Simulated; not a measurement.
# GdTiSi: which shell does photoemission see at 21.2 and 150 eV? (PBEsol)

The valence band of GdTiSi mixes several shells. Work out by hand which one leads the spectrum's area at each photon energy.

Filled states come from the projected DOS of the program (PBEsol, plane waves); cross sections σ and asymmetry parameters β are those of free atoms in a Dirac–Hartree–Slater calculation. A shell's area is states × σ × angular factor, which is 1 + β·P₂(cos θ) for linear light, with θ = 10° from the polarisation and P₂ = 0.955.

**At 21.2 eV** (states counted from 11.2 eV below the zero; other shells add 3 to the products' sum of 50.3):

| shell | filled states a cell | cross section (Mb an electron) | β | angular factor | product | share by hand (%) | share in the simulated spectrum (%) |
| --- | --- | --- | --- | --- | --- | --- | --- |
| Gd 5d | 4.49 | 3.8 | 0.61 | 1.59 | 27.1 | 54 | 54 |
| Gd 4f | 14.19 | 0.0927 | 1.39 | 2.33 | 3.06 | 6 | 6 |
| Ti 3d | 5.83 | 2.54 | 0.16 | 1.15 | 17.1 | 34 | 34 |

**At 150 eV** (states counted from 23.6 eV below the zero; other shells add 1.3 to the products' sum of 16.3):

| shell | filled states a cell | cross section (Mb an electron) | β | angular factor | product | share by hand (%) | share in the simulated spectrum (%) |
| --- | --- | --- | --- | --- | --- | --- | --- |
| Gd 5d | 4.54 | 0.00564 | -0.40 | 0.62 | 0.016 | 0 | 0 |
| Gd 4f | 14.19 | 0.655 | 0.40 | 1.38 | 12.9 | 79 | 79 |
| Ti 3d | 5.85 | 0.164 | 1.21 | 2.16 | 2.07 | 13 | 13 |

Gd 5d leads at 21.2 eV and Gd 4f at 150 eV. Between the two energies σ of Gd 5d changes by a factor 0.0015 and that of Gd 4f by 7.1, so their ratio moves 4757-fold in favour of the second. The simulated spectrum uses the same rule on the energy-resolved DOS, so the two share columns agree within a few points.

Only crystals where the two columns agree within 4 points and the lead is clear are worked in this form. Free-atom cross sections ignore the solid's final states, no escape depth or background enters, and the count of states a shell hangs on the projection.

Cost of the run (SCF, bands and DOS, PBEsol, spin-polarised, GdTiSi, 6 atoms, k-mesh 8×8×6, cutoff 420 eV, dense mesh 14×14×8): 64 s of wall time on 4 threads of Arm Neoverse V2, shared host.
